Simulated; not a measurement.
# The antisite P_Ga in GaP (F-43m) at charge +2, part 2 of 2

Wanted: the geometry of P_Ga at charge +2 in GaP (F-43m), and the states that it brings. We take a cell of 54 host atoms with 1 Ga taken out and 1 P put in.

Plane-wave PAW DFT, r2SCAN and HSE06; relaxation and single points of a defect supercell at fixed charge in a uniform background.

So far: Set-up; Relaxing the atoms, r2SCAN; Single point.

### 3. Single point (continued)

Level of this step: plane-wave PAW DFT, r2SCAN; single point of a supercell at fixed charge in a uniform background; PAW set soft_1.

States next to the filling edge at the first k-point, on the run's own zero (eigenstates.tsv). The participation number counts the atoms that a state is spread over, of 54; bands count from 0.

```
spin  band  energy (eV)  occupation  participation  largest share on  share
both   232        5.926        2.00           39.1                P6   0.04
both   233        5.963        2.00           39.9               P14   0.05
both   234        6.136        2.00           43.1               P32   0.04
both   235        6.137        2.00           43.1               P16   0.04
both   236        6.704        2.00           39.8               P50   0.04
both   237        6.704        2.00           39.8               P18   0.04
both   238        7.760        0.00           12.3               P47   0.15
both   239        8.505        0.00           16.7               P47   0.18
both   240        8.506        0.00           15.6               P47   0.18
both   241        8.507        0.00           16.2               P47   0.18
both   242        9.075        0.00           50.0              Ga13   0.03
```

Under r2SCAN at the first k-point of a 2×2×2 shifted mesh, the highest filled state is spread over 40 of 54 atoms, and the lowest empty one, 1.06 eV above it, is spread over 12 of 54 atoms.

### 4. Single point on the relaxed structure, HSE06

Exact exchange opens the gap and lessens the self-interaction that spreads bound carriers; this run is a single point, since a relaxation would cost many times more. This run also reports how far each state near the gap is spread.

Input file qp2.hybm/input.yaml:

```yaml
crystal:
  checkpoint: "../qp2.relax.run"
  host: checkpoint
total_charge: 2
basis:
  ecutwfc: 420
  xc_grid: 2
hamiltonian:
  xc: hse06
  pseudopotentials: { kind: paw, paw: { folder: soft_1 } }
kpoints:
  mp_grid: { grid: [2, 2, 2], shift: [0.5, 0.5, 0.5] }
scf:
  occupations: { method: fixed }
  max_iter: 80
output:
  forces: true
  charged_corrections:
    epsilon: 10.68
    static_epsilon: 12.72
    defect_position: [0.666667, 0.333333, 0.666667]
  eigenvalues: true
  eigenstates: { localisation: true }
checkpoint:
  write: "../qp2.hybm.run"
  compress: false
  write_wavefunctions: false
  write_every: 100000
```

Launch:

```sh
$ dft run input.yaml --threads 32 --pin off --max-ram 84787MiB --backend cuda --events-out ev --progress --plain --runs-dir out --max-vram 78GiB
```

Numbers of over 12 decimals in the logs are rounded to 6 here.

The log of the run:

```text
[...]
davidson cushion auto → on  (no smearing: the cushion is to keep the highest requested band from converging to the state above it; pin scf.eigensolver.cushion to override)
[...]
Crystal: 54 atoms, lattice volume = 1093.658 Å³
Basis set: ecut = 420 eV, 21331 PW (Γ), exchange–correlation on 160×160×160 points (8 copies of the dense FFT grid, shifted against one another)
Bands: 292, of which v1, the nominal top of the filled ones, is band 238 counted from 1 (237 counted from 0)
Symmetry: 1 space group operations
[...]
k-points: 4 of 8 (time reversal used)
[...]
SCF iter   1: F=—  HF=-119560.012780 eV  |Δ(HF+E_count)|=         —  Δρ=5.36e-2  dr2=3.01e1  Hψ=3666
[...]
SCF iter   2: F=—  HF=-119559.102208 eV  |Δ(HF+E_count)|=   9.11e-1  Δρ=2.79e-2  dr2=3.74e1  Hψ=3650
[...]
SCF 4 converged in 2 iterations: F = -119582.133317 eV  dr2 = 1.68e-8
[...]
hybrid SCF converged: 3 outer / 17 inner (+10 warm-up), last move |dexx| = 3.42e-8 eV, tail = 4.11e-8 eV
Stability not checked: this state was not tested for a lower state beside it, because the functional holds exact exchange (a hybrid, or Hartree-Fock), whose exchange loop this test does not read (fock_operator; see scf.lower_state_search)
Free energy (F): -119582.133317 eV
[...]
Internal energy: -119582.133317 eV  (E = F + TS)
E sigma→0 (E₀):  -119582.133317 eV
Fermi energy:    6.454144 eV
[...]
--- Forces (eV/Å), atoms counted from 1 ---
  atom   1  Ga     0.00370945    -0.00112517     0.00227256
  atom   2  P     -0.00351415    -0.02047617     0.01130234
  [... 2 atoms left out ...]
  atom   5  Ga    -0.00627153     0.00357082    -0.00574377
  [... 1 atom left out ...]
  [... 48 more lines of this table ...]
  max |Σ_I F_I| component: 9.42e-6 eV/Å
[...]
E_corr1          = +0.755944  (monopole, q²α_M/2εL)
[...]
--- Band table (eV) ---
[...]
```

Elapsed: 22 s, on 1 × NVIDIA GB200 with 32 threads of Arm Neoverse V2, shared host; peak memory 4 GiB; 1.9 min of CPU time.

Under HSE06 at a 2×2×2 shifted mesh the largest force component on this structure is 0.07 eV/Å.

Under HSE06 at the first k-point of a 2×2×2 shifted mesh, the highest filled state is spread over 40 of 54 atoms, and the lowest empty one, 1.53 eV above it, is spread over 13 of 54 atoms.

From the caveats of place-levels on the HSE06 run of this state at a 2×2×2 shifted mesh, each cut to its opening words:

- charge +2: how wide its charge is, is not read beside other atoms or cores, and a band state would take no correction
- charge +2: its alignment with the host at atomic sites is doubtful: the mean over the far sites moves by -0.1465 eV from their farther parts to their nearer, more than [...]

### 5. What came out

* charge: +2
* total moment: none, the run has no spin polarisation
* energy gained in the first finished relaxation of this state as set up: 1.35 eV, from the randomly displaced start
* largest displacement from the ideal sites (r2SCAN): 0.10 Å
* neighbours of P47 (r2SCAN): P 2.26, P 2.27, P 2.27, P 2.27, Ga 3.87, Ga 3.87, Ga 3.87, Ga 3.87, Ga 3.87, Ga 3.87, Ga 3.88, Ga 3.88, Ga 3.88, Ga 3.88 Å
* correction by place-levels, image charge and alignment (HSE06): 0.55 eV
* move of P47 off its site: 0.00 Å
* highest filled state at the first k-point (r2SCAN, 2×2×2 shifted mesh): spread over 40 of 54 atoms
* lowest empty state at the first k-point (r2SCAN, 2×2×2 shifted mesh): 1.06 eV above it, spread over 12 of 54 atoms
* highest filled state at the first k-point (HSE06, 2×2×2 shifted mesh): spread over 40 of 54 atoms
* lowest empty state at the first k-point (HSE06, 2×2×2 shifted mesh): 1.53 eV above it, spread over 13 of 54 atoms

What this shows: At charge +2 the cell relaxes by 1.35 eV from its start (a figure that depends in part on that start) in its first finished relaxation; after the last one (r2SCAN) atoms stand up to 0.10 Å from the ideal sites; at the first k-point (r2SCAN, 2×2×2 shifted mesh) the highest filled state is spread over 40 of 54 atoms and the lowest empty one lies 1.06 eV above it. place-levels (HSE06) holds charge +2 at 0 μB, and puts (+2/+1) at 1.02 eV above the valence top, with a gap of 2.29 eV. The energy fell by 1.346 eV from the randomly displaced start; against the sites as typed, P40 ends farthest off, by 0.10 Å, once the mean shift is taken out. Limits (r2SCAN results): r2SCAN makes the gap too small and tends to spread out bound carriers.

[Logs are printed without paths, hosts, clocks, repeated set-up lines and the standing remarks that a program may print on its own settings, such as how far it seeks lower states.]

[Hosts, paths, dates, database ids (printed as entryN), source tags and the programs' standing remarks are cut or masked in the printed files.]

[A defect's name tells the site on which it was built; relaxed atoms can leave that site.]

[For some hosts the program warned that the k-mesh of the response run may be too coarse for force constants and the static dielectric constant; such warnings are not shown here.]
